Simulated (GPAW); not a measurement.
The As K edge of atom 1 in As (Pm-3m), with 6 As at 2.70 Å (octahedral, site symmetry m-3m), was computed in 2 ways: excited-electron core hole (neutral cell) and no core hole. Program and functional: GPAW, LDA, Gaussian full width 2.14 eV up to 4 eV, rising linearly to 3.5 eV at 25 eV; cells of 1 and 12 atoms (the run without a hole in the smaller).

Each run is counted from its own lowest empty level or Fermi level and scaled to a mean of 1 over its first 20 eV.

```tsv
E (eV)	run 1	run 2
-2.0	0.02	0.03
-1.0	0.22	0.26
0.0	0.81	0.80
1.0	1.48	1.20
2.0	1.81	1.39
3.0	1.90	1.66
4.0	1.91	1.92
5.0	1.69	1.99
6.0	1.29	1.74
7.0	0.85	1.23
8.0	0.51	0.71
9.0	0.37	0.44
10.0	0.42	0.41
11.0	0.58	0.54
12.0	0.72	0.72
13.0	0.76	0.75
14.0	0.73	0.67
15.0	0.74	0.67
16.0	0.78	0.72
17.0	0.82	0.75
18.0	0.85	0.79
19.0	0.86	0.81
20.0	0.86	0.81
21.0	0.85	0.80
22.0	0.83	0.78
23.0	0.81	0.74
24.0	0.79	0.73
25.0	0.79	0.75
26.0	0.79	0.75
27.0	0.80	0.73
```

This is not the structure that As takes at ambient pressure and room temperature (space group No. 166); it is a model or a phase of other conditions.

Question: Which run is which?

Run 1: excited-electron core hole (neutral cell) (area from −2 to 6 eV 10.5, main maxima 3.6 eV (1.92) and 19.0 eV (0.86)). Run 2: no core hole (area from −2 to 6 eV 10.2, main maxima 4.8 eV (2.00), 12.6 eV (0.76) and 20.0 eV (0.81)). With each curve scaled to its own mean, the area from −2 to 6 eV with the hole is 10.5 against 10.2, and the centre of weight from −1 to 20 eV moves by +0.0 eV (first and strongest maxima below 20 eV: 4.8 eV (2.00) and 12.6 eV (0.76) without the hole, 3.6 eV (1.92) and 19.0 eV (0.86) with it); the shape changes all the same, by 17 % r.m.s.

Run times and hardware (GPAW, LDA, As, cutoff 430 eV), all on 4 MPI ranks of Arm Neoverse V2, shared host:

| run | atoms | k-mesh | spectrum's k-mesh | empty bands | core hole | wall time |
| --- | --- | --- | --- | --- | --- | --- |
| SCF | 1 | 9×9×9 | – | – | – | 2.6 s |
| core-level spectrum | 1 | 12×12×12 | 9×9×9 | 15 | – | 4.2 s |
| core-level spectrum | 12 | 5×4×5 | 5×4×5 | 144 | XCH | 3.2 min |

[Banner, clock and machine lines of the logs are left out without a mark of their own.]

[Logs are printed without paths, hosts, clocks, repeated set-up lines and the standing remarks that a program may print on its own settings, such as how far it seeks lower states.]

[Hosts, paths, dates, database ids (printed as entryN), source tags and the programs' standing remarks are cut or masked in the printed files.]

[Lists of maxima count a maximum above −3 eV only where it reaches 4 % of the highest in the window and stands out from its surroundings by 2 % of it (1.5 % where it reaches 55 %); shoulders and weaker maxima are passed over, and of the rest the first, up to two pre-edge ones and the few strongest are named.]
